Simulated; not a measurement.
# Quasiparticle gap of WSeS (2H monolayer)

Wanted: the gap of WSeS (2H monolayer) with a many-body correction, and the time that it takes.

Program: an electronic-structure code. Level of theory: LDA, then G0W0 on it, plane waves, PAW. Results are calculated unless marked as measured.

**The experiments to reproduce.**

- Gap 1.84 eV: optical gap, neutral exciton emission from PL; photoluminescence; 300 K; monolayer (non-encapsulated monolayer on SiO2/Si) (“The Defects Genome of 2D Janus Transition Metal Dichalcogenides”, 2024, arxiv:2403.06165).

## 1. Starting point

The cell holds 3 atoms: 1 W, 1 S and 1 Se. Cell: a = 3.252 Å, b = 3.252 Å, c = 33.700 Å, α = 90.0°, β = 90.0°, γ = 120.0°. Vacuum lies along c.

The start is a generated structure, not a measured one. Spin-orbit coupling is left out unless a step names it. The Coulomb interaction is cut off across the vacuum.

The logs state that the PAW files were generated under PBE.

## 2. Relaxation

The structure is relaxed first.

This step: DFT, LDA, plane waves, PAW; PAW set soft_1.

input.yaml

```yaml
crystal:
  lattice:
    - [3.2525, 0.0, 0.0]
    - [-1.62625, 2.8167476258, 0.0]
    - [0.0, 0.0, 33.7]
  atoms:
    - { symbol: W, position: [0.3333333333, 0.6666666667, 0.5] }
    - { symbol: S, position: [0.6666666667, 0.3333333333, 0.5480712166] }
    - { symbol: Se, position: [0.6666666667, 0.3333333333, 0.4519287834] }
  periodic: [true, true, false]
kpoints:
  mp_grid: { grid: [9, 9, 1] }
hamiltonian:
  xc: lda
  pseudopotentials: { kind: paw, paw: { folder: soft_1 }, xc_functional: pbe }
scf:
  occupations: { method: fermi_dirac, width: 0.02 }
relax:
  f_tol: 0.01
  max_steps: 100
  cell: {}
```

Run with:

```console
> dft run input.yaml --threads 4 --pin off --max-ram 17510MiB --backend cpu --events-out ev --progress --plain --runs-dir out
```

Numbers of over 12 decimals in the logs are rounded to 6 here.

The log of the run:

```text
Engine: dft, aarch64-unknown-linux-gnu
Pseudopotentials: kind: paw
Pseudopotential: W, paw, valence charge 14, recommended cutoff 420 eV (normal), soft_1/W.paw
Pseudopotential: S, paw, valence charge 6, recommended cutoff 420 eV (normal), soft_1/S.paw
Pseudopotential: Se, paw, valence charge 16, recommended cutoff 420 eV (normal), soft_1/Se.paw
Functional definition: SPW92
  exchange = slater_x
  correlation = pw_c
Crystal: 3 atoms, lattice volume = 308.742 Å³
Basis set: ecut = 420 eV, 6161 PW (Γ)
Bands: 22, of which v1, the nominal top of the filled ones, is band 18 counted from 1 (17 counted from 0)
Symmetry: 6 space group operations
Space group: P3m1 (ITA 156), of the structure as read, at distance tolerance 6.8e-5 Å
k-points: 12 of 81 (time reversal used)
Non-local potential: W, projectors of the file, l = 0: 3, l = 1: 2, l = 2: 2, l = 3: 1
Non-local potential: S, projectors of the file, l = 0: 2, l = 1: 2, l = 2: 1
Non-local potential: Se, projectors of the file, l = 0: 2, l = 1: 2, l = 2: 3, l = 3: 1
PAW form: soft (Blöchl's): semilocal exchange-correlation on the pseudo side does not see the compensation charge
PAW frozen core: W, regenerated for the run's functional, and the local potential with it (the file was generated under x = pbe(κ = 0.804, μ = 0.219515), c = pbe(β = 0.066725))
PAW frozen core: S, regenerated for the run's functional, and the local potential with it (the file was generated under x = pbe(κ = 0.804, μ = 0.219515), c = pbe(β = 0.066725))
PAW frozen core: Se, regenerated for the run's functional, and the local potential with it (the file was generated under x = pbe(κ = 0.804, μ = 0.219515), c = pbe(β = 0.066725))
PAW one-centre angular grid: W, 590 points (default); XC on 64 Gauss nodes
PAW one-centre angular grid: S, 110 points (default); XC on 64 Gauss nodes
PAW one-centre angular grid: Se, 590 points (default); XC on 64 Gauss nodes
Initial density: superposition of atomic densities (neutral atoms: chi_scale 0, normalization atom)
Initial wavefunctions: pseudopotential atomic-orbital guess
Functional: x = slater, c = lda
SCF iter   1: F=—  HF=-16385.875853 eV  |F-HF|=—  |Δ(HF+E_count)|=         —  Δρ=1.66e-2  dr2=1.23e0  ethr=3.10e-3  ⟨swp⟩=17.7  Hψ=2386  notcnv=0
preconditioner: auto → Resta (q_TF=auto, 1.907 Å⁻¹)  ε∞=2.1  [insulator: Δε(μ)=1.611 eV  Ē_g=8.628 eV  σ=0.020 eV  W_gap=1.00  n_scr=20 (ndim 8)  ℏωp=9.0 eV  f_vac=0.784  D(μ)=0.00/eV (n_scr^D=0)  ε∞_Penn≈2.1  vacuum switching on, ρ_ref=5.4e-3 e/Å³]
SCF iter   2: F=—  HF=-16385.552187 eV  |F-HF|=—  |Δ(HF+E_count)|=   3.24e-1  Δρ=7.79e-3  dr2=6.26e-1  ethr=3.10e-3  ⟨swp⟩=3.8  Hψ=555  notcnv=0
SCF iter   3: F=—  HF=-16385.624014 eV  |F-HF|=—  |Δ(HF+E_count)|=   7.18e-2  Δρ=6.99e-3  dr2=1.56e0  ethr=1.74e-3  ⟨swp⟩=4.4  Hψ=534  notcnv=0  recentre
SCF iter   4: F=—  HF=-16385.474946 eV  |F-HF|=—  |Δ(HF+E_count)|=   1.49e-1  Δρ=2.11e-3  dr2=1.04e-2  ethr=1.74e-3  ⟨swp⟩=3.8  Hψ=490  notcnv=0
SCF iter   5: F=—  HF=-16385.477973 eV  |F-HF|=—  |Δ(HF+E_count)|=   3.03e-3  Δρ=1.42e-3  dr2=1.71e-2  ethr=2.89e-5  ⟨swp⟩=4.8  Hψ=801  notcnv=0
SCF iter   6: F=—  HF=-16385.475497 eV  |F-HF|=—  |Δ(HF+E_count)|=   2.48e-3  Δρ=3.16e-4  dr2=8.29e-4  ethr=2.89e-5  ⟨swp⟩=3.1  Hψ=455  notcnv=0
SCF iter   7: F=—  HF=-16385.475393 eV  |F-HF|=—  |Δ(HF+E_count)|=   1.04e-4  Δρ=9.13e-5  dr2=8.75e-5  ethr=2.30e-6  ⟨swp⟩=3.8  Hψ=667  notcnv=0
SCF iter   8: F=—  HF=-16385.475355 eV  |F-HF|=—  |Δ(HF+E_count)|=   3.83e-5  Δρ=2.84e-5  dr2=4.84e-6  ethr=2.43e-7  ⟨swp⟩=3.6  Hψ=556  notcnv=0
SCF iter   9: F=—  HF=-16385.475356 eV  |F-HF|=—  |Δ(HF+E_count)|=   1.17e-6  Δρ=6.35e-6  dr2=3.37e-7  ethr=1.34e-8  ⟨swp⟩=3.6  Hψ=541  notcnv=0
SCF iter  10: F=-16385.475356 eV  HF=-16385.475356 eV  |F-HF|=1.98e-8  |Δ(HF+E_count)|=   1.44e-7  Δρ=1.55e-6  dr2=1.16e-8  ethr=2.78e-10  ⟨swp⟩=7.9  Hψ=1269  notcnv=0
SCF 1 converged in 10 iterations: F = -16385.475356 eV  dr2 = 1.16e-8
  greatest PAW one-centre occupation: 1.000 electrons in one spin orbital (limit 2), on the Se atom at site 2 (counted from 0), in its partial waves of l = 2
relax step   1: F+E_penalty+E_count = -16385.47535629 eV  Δ(F+E_penalty+E_count) = +0.000e0 eV  max|allowed force component| = 2.485e0 eV/Å  Δτ_max = 0.0000 Å  P = -4.152 N/m  Ω = 308.742 Å³  fix = [c, alpha, beta]  reactions: c +0.000 N/m  (10 SCF iters, dr2 threshold 1.00e-7 eV, accepted)
[...]
relax step   2: F+E_penalty+E_count = -16385.60332014 eV  Δ(F+E_penalty+E_count) = -1.280e-1 eV  max|allowed force component| = 1.532e0 eV/Å  Δτ_max = 0.0885 Å  P = +1.233 N/m  Ω = 294.066 Å³  energy of the carried Pulay correction = +7.940e-4 eV  fix = [c, alpha, beta]  reactions: c +0.000 N/m  (10 SCF iters, dr2 threshold 3.00e-7 eV, accepted)
[...]
relax step   3: F+E_penalty+E_count = -16385.64149649 eV  Δ(F+E_penalty+E_count) = -3.818e-2 eV  max|allowed force component| = 1.828e-1 eV/Å  Δτ_max = 0.0340 Å  P = -0.250 N/m  Ω = 296.145 Å³  energy of the carried Pulay correction = +6.792e-4 eV  fix = [c, alpha, beta]  reactions: c -0.000 N/m  (8 SCF iters, dr2 threshold 3.00e-7 eV, accepted)
[...]
relax step   4: F+E_penalty+E_count = -16385.64233459 eV  Δ(F+E_penalty+E_count) = -8.381e-4 eV  max|allowed force component| = 6.633e-2 eV/Å  Δτ_max = 0.0087 Å  P = +0.065 N/m  Ω = 296.227 Å³  energy of the carried Pulay correction = +6.747e-4 eV  fix = [c, alpha, beta]  reactions: c +0.000 N/m  (7 SCF iters, dr2 threshold 3.00e-7 eV, accepted)
[...]
relax step   5: F+E_penalty+E_count = -16385.64246619 eV  Δ(F+E_penalty+E_count) = -1.316e-4 eV  max|allowed force component| = 2.999e-3 eV/Å  Δτ_max = 0.0028 Å  P = +0.012 N/m  Ω = 296.132 Å³  energy of the carried Pulay correction = +6.799e-4 eV  fix = [c, alpha, beta]  reactions: c +0.000 N/m  (5 SCF iters, dr2 threshold 2.75e-7 eV, accepted)
[...]
relax step   6: F+E_penalty+E_count = -16385.64181308 eV  Δ(F+E_penalty+E_count) = +6.531e-4 eV  max|allowed force component| = 2.955e-3 eV/Å  Δτ_max = 0.0000 Å  P = +0.010 N/m  Ω = 296.132 Å³  fix = [c, alpha, beta]  reactions: c +0.000 N/m  stress off target by 9.62e-3 N/m on what of the cell is left free  SCF on the basis re-selected at this cell (its energy is not comparable with the rows above)  (8 SCF iters)
basis re-selected at this cell: Δ(F+E_penalty+E_count) = +6.531e-4 eV, ΔP = -0.003 N/m vs the last step (what re-selecting the basis moved, of the pressure what is left beyond the Pulay correction that the steps carried, after the strain that the cell walked since its last selection, with what the two solves' SCF thresholds leave and, on support functions, any second-order correction that the steps lacked; it is no m [...]
SCF converged after 8 iterations
Free energy (F): -16385.641813 eV
Harris-Foulkes:  -16385.641813 eV  (|F-HF|=4.00e-11)
Internal energy: -16385.641813 eV  (E = F + TS)
E sigma→0 (E₀):  -16385.641813 eV
Fermi energy:    -4.739401 eV
--- Per-component energies (eV) ---
  E_band       = -1152.688311
  E_kinetic    = 643.189681
  E_local      = -96029.663714  (includes V_loc(G=0)·N_el)
  E_nonlocal   = -334.120527
  E_hartree    = 47673.298250
  E_xc         = -440.288380
  E_vxc        = -406.929268  (∫ρ·V_xc dr)
  E_paw        = -10947.184414  (= ΣΔE_a)
  E_vpaw       = -371.760707  (= ΣTr[D̂ρ^β])
  E_aug_tail   = -0.000211  (compensation charges beyond the density's cutoff)
  E_ewald      = 43046.473695
  E_core_change = 2.653807  (= ΣΔE_core)
  E_smearing   = -0.000000  (= −TS)
  E_closure    = -0.000000  (closes the sum)
  Σ components = -16385.641813   (vs F -16385.641813, Δ=0.00e0)
--- Forces (eV/Å), atoms counted from 1 ---
  atom   1  W      0.00000000     0.00000000    -0.00258663
  atom   2  S      0.00000000     0.00000000     0.00164121
  atom   3  Se    -0.00000000    -0.00000000     0.00205156
  max |Σ_I F_I| component: 1.11e-3 eV/Å
--- 2D stress c σ (N/m, compression-positive) ---
        0.009618       0.000000       0.000000
        0.000000       0.009618      -0.000000
        0.000000      -0.000000       0.000000
  P = ½ c Tr σ = 0.0096 N/m
--- Relaxed structure (5 steps of the walk, 5 accepted, 1 SCFs on fresh bases) ---
  F+E_penalty+E_count = -16385.64181308 eV   max|allowed force component| = 2.955e-3 eV/Å   (the final SCF, on the basis selected at the relaxed cell)
  cell:  # Å, volume = 296.1322 Å³
    - [3.185390, 0, 0]
    - [-1.592695, 2.758628, 0]
    - [0, 0, 33.7]
  atoms:
    - { symbol: W, position: [0.333333, 0.666667, 0.501696] }
    - { symbol: S, position: [0.666667, 0.333333, 0.547008] }
    - { symbol: Se, position: [0.666667, 0.333333, 0.451295] }
```

Wall time 11 s (4 threads of Arm Neoverse V2, shared host); peak memory 0.54 GiB.

The steps of the relaxation:

```csv
step,energy less that of the first step (eV),largest force component (eV/Å),volume (Å³)
1,0.0000,2.4848,308.74
2,-0.1280,1.5319,294.07
3,-0.1661,0.1828,296.15
4,-0.1670,0.0663,296.23
5,-0.1671,0.0030,296.13
6*,-0.1665,0.0030,296.13
```

Relaxation steps marked * repeat the geometry before them on a plane-wave basis chosen anew for their cell, so energy and pressure can jump there.

The run keeps the 6 symmetry operations that it works with, so distortions that break them were not tested.

```csv
cell as run,before,after,change
a (Å),3.252,3.185,-2.1 %
b (Å),3.252,3.185,-2.1 %
```

The atoms that moved most (Å, along periodic axes as changes of fractional coordinates times the final cell, across vacuum about the mean position):

```csv
atom,dx,dy,dz,length
W1,0.000,0.000,0.057,0.057
S2,0.000,0.000,-0.036,0.036
Se3,0.000,0.000,-0.021,0.021
```

Final coordinates:

```xyz
3
Lattice="3.1854 0.0000 0.0000 -1.5927 2.7586 0.0000 0.0000 0.0000 33.7000" Properties=species:S:1:pos:R:3
W     0.0000    1.8391   16.9072
S     1.5927    0.9195   18.4342
Se    1.5927    0.9195   15.2087
```

## 3. The LDA band structure

Levels along a band path and on the mesh show where this functional puts the band edges.

The cell differs from the one that the last finished run ended in (c 33.700 → 29.700 Å).

input.yaml

```yaml
crystal:
  lattice:
    - [3.1853897132, 0.0, 0.0]
    - [-1.5926948566, 2.7586284126, 0.0]
    - [0.0, 0.0, 29.7]
  atoms:
    - { symbol: W, position: [0.3333333333, 0.6666666667, 0.5028869864] }
    - { symbol: S, position: [0.6666666667, 0.3333333333, 0.5543018552] }
    - { symbol: Se, position: [0.6666666667, 0.3333333333, 0.4456981448] }
  periodic: [true, true, false]
kpoints:
  mp_grid: { grid: [9, 9, 1] }
  band_path:
    path:
      - [0, 0, 0]
      - [0.5, 0, 0]
      - [0.3333333333333, 0.3333333333333, 0]
      - [0, 0, 0]
    npoints: 10
hamiltonian:
  xc: lda
  pseudopotentials: { kind: paw, paw: { folder: soft_1 }, xc_functional: pbe }
scf:
  occupations: { method: fermi_dirac, width: 0.02 }
  n_extra_bands: 5
output:
  eigenvalues: true
  forces: true
  stress: true
  write_density: true
  write_potential: true
  elf: true
  volumetric_format: npy
```

The log of the run:

```text
[...]
Crystal: 3 atoms, lattice volume = 260.983 Å³
Basis set: ecut = 420 eV, 5127 PW (Γ)
Bands: 23, of which v1, the nominal top of the filled ones, is band 18 counted from 1 (17 counted from 0)
Symmetry: 6 space group operations
[...]
k-points: 12 of 81 (time reversal used)
[...]
SCF iter   1: F=—  HF=-16386.099916 eV  |F-HF|=—  |Δ(HF+E_count)|=         —  Δρ=1.80e-2  dr2=1.57e0  ethr=3.10e-3  ⟨swp⟩=18.8  Hψ=2619  notcnv=0
[...]
SCF iter  11: F=-16385.641772 eV  HF=-16385.641772 eV  |F-HF|=1.16e-8  |Δ(HF+E_count)|=   4.71e-8  Δρ=1.63e-6  dr2=1.04e-8  ethr=2.78e-10  ⟨swp⟩=28.6  Hψ=2942  notcnv=0
SCF 1 converged in 11 iterations: F = -16385.641772 eV  dr2 = 1.04e-8
[...]
NSCF: frozen V_eff on 31 k-points
WARN: The output density's exchange-correlation potential varies sharply where the density is thin. Do not read a vacuum level from v_tot or v_xc, or from such a field of the output density. On a cell that repeats whose density bears no net charge and no dipole along the vacuum's axis use v_es (v_loc + v_h of the components); under efield.dipole_correction with no amplitude use v_es + v_field, which holds any externa [...]
SCF converged after 11 iterations
Free energy (F): -16385.641772 eV
[...]
Internal energy: -16385.641772 eV  (E = F + TS)
E sigma→0 (E₀):  -16385.641772 eV
Fermi energy:    -4.739771 eV
[...]
--- Forces (eV/Å), atoms counted from 1 ---
  atom   1  W      0.00000000    -0.00000000    -0.00264240
  atom   2  S      0.00000000     0.00000000     0.00055751
  atom   3  Se     0.00000000     0.00000000     0.00213313
  max |Σ_I F_I| component: 4.82e-5 eV/Å
--- 2D stress c σ (N/m, compression-positive) ---
        0.009559       0.000000       0.000000
        0.000000       0.009559       0.000000
        0.000000       0.000000       0.000000
  P = ½ c Tr σ = 0.0096 N/m
--- Band table (eV; the first three rows and the last of 12) ---
  k-point 0: bands = [... 14 lower, -7.9937, -6.8862, -6.8862, -5.8352, -2.5571, -2.5571, -2.2761, -2.2761, ... 1 higher]
  k-point 1: bands = [... 14 lower, -8.2196, -7.1516, -6.9212, -5.8988, -3.0047, -2.7568, -2.5479, -2.1647, ... 1 higher]
  k-point 2: bands = [... 14 lower, -8.1695, -7.3097, -7.2573, -6.3595, -3.5880, -2.9328, -2.5960, -1.5258, ... 1 higher]
  k-point 11: bands = [... 14 lower, -9.4508, -8.9899, -8.0071, -5.6727, -3.7898, -2.5733, -1.6809, -0.0881, ... 1 higher]
```

Elapsed: 4.4 s, on 4 threads; peak memory 0.52 GiB; 16 s of CPU time.

In the SCF lines HF is the Harris–Foulkes energy and dr2 the Hartree energy of the density residual, in eV; the loop may stop once dr2 is under the threshold and the program's other checks hold. Hψ counts applications of the Hamiltonian.

This step gave:

```yaml
filled_bands: 18
gap: 1.830 eV
valence_top_at: K
conduction_bottom_at: k = (0.167, 0.167, 0.000)
least_direct_gap: 1.883 eV
cell_height: 29.7 Å
thickness_between_outer_atoms: 3.226 Å
ionisation_potential_top_face: 6.026 eV
electron_affinity_top_face: 4.196 eV
```

Over mesh and path the gap is 1.830 eV, from k = (0.333, 0.333, 0.000) to k = (0.167, 0.167, 0.000). The least direct gap found is 1.883 eV, at k = (0.333, 0.333, 0.000). On the 9×9×1 mesh alone the same run gives 1.883 eV, so that mesh misses an edge of LDA: 1.883 − 1.830 = +0.053 eV. The program's warnings for this run: xc potential rough in thin density.

The electronic bands at the labelled points (eV, zero at the top of the highest nominally filled band):

```csv
point,band 15,band 16,band 17,band 18,band 19,band 20,band 21,band 22
Γ,-2.32,-1.21,-1.21,-0.16,3.12,3.12,3.40,3.40
halfway,-2.59,-1.70,-1.55,-0.85,2.09,2.67,3.21,4.29
M,-3.25,-2.16,-0.90,-0.87,2.86,3.13,3.96,4.82
halfway,-3.42,-2.69,-2.14,-0.35,2.53,3.45,3.75,4.67
K,-3.78,-3.32,-2.33,0.00,1.88,3.10,3.99,5.58
halfway,-3.38,-2.05,-1.37,-0.70,1.83,2.73,3.03,4.63
Γ,-2.32,-1.21,-1.21,-0.16,3.12,3.12,3.40,3.40
```

Electrostatic potential energy in the ca plane at fractional y = 0.333, with atoms of S and Se within 0.2 Å of it. With pseudopotentials it is smooth inside the atoms' cores, unlike the true potential.

Values in eV, 5 rows by 16 columns, each cell a mean:
```
  0   0   0   0   0  -1 -11 -20 -11 -10 -26  -9   0   0   0   0
  0   0   0   0   0  -1 -14  -5 -13 -12 -33 -17   0   0   0   0
  0   0   0   0   0  -1 -11 -19 -11 -10 -26 -10   0   0   0   0
  0   0   0   0   0  -1  -3  -7 -14 -16  -6  -2   0   0   0   0
  0   0   0   0   0  -1  -3  -6 -13 -16  -5  -1   0   0   0   0
```
Columns run along c (16.0 Å, from fractional 0.20 to 0.74 of the cell; values clipped at the 3rd and 97th percentile), rows up along a (3.2 Å). Atoms in or near the plane, at fractional coordinates: S at (0.55, 0.67), Se at (0.45, 0.67).

Valence density in the ca plane at fractional y = 0.333, with atoms of S and Se within 0.2 Å of it. It is the smooth field of the valence electrons, not physical close to the nuclei.

Ten steps, logarithmic in the rise over the least value, from '0' (0 e/Å³) to '9' (37 e/Å³), each cell a mean:
```
00000000000001222211111222100000000000000000
00000000000012477321112222210000000000000000
00000000000012699421112212310000000000000000
00000000000002466321112222210000000000000000
00000000000001122211111222100000000000000000
00000000000000011111221111000000000000000000
00000000000000000112221100000000000000000000
00000000000000111111211111000000000000000000
```
Columns run along c (16.0 Å, from fractional 0.26 to 0.80 of the cell), rows up along a (3.2 Å). Atoms in or near the plane, at fractional coordinates: S at (0.55, 0.67), Se at (0.45, 0.67).

[end of part 1 of 2]

[Paths, hosts, dates, memory and timing lines, banners, echoed tables and standing remarks are left out of the program output.]

[Logs are printed without paths, hosts, clocks, repeated set-up lines and the standing remarks that a program may print on its own settings, such as how far it seeks lower states.]

[Runs of the session that timed out or met a known fault of the program may be left out.]

[Cells called generated may have been cut or substituted from an entry of the Crystallography Open Database or the Materials Project.]

[Hosts, paths, dates, database ids (printed as entryN), source tags and the programs' standing remarks are cut or masked in the printed files.]
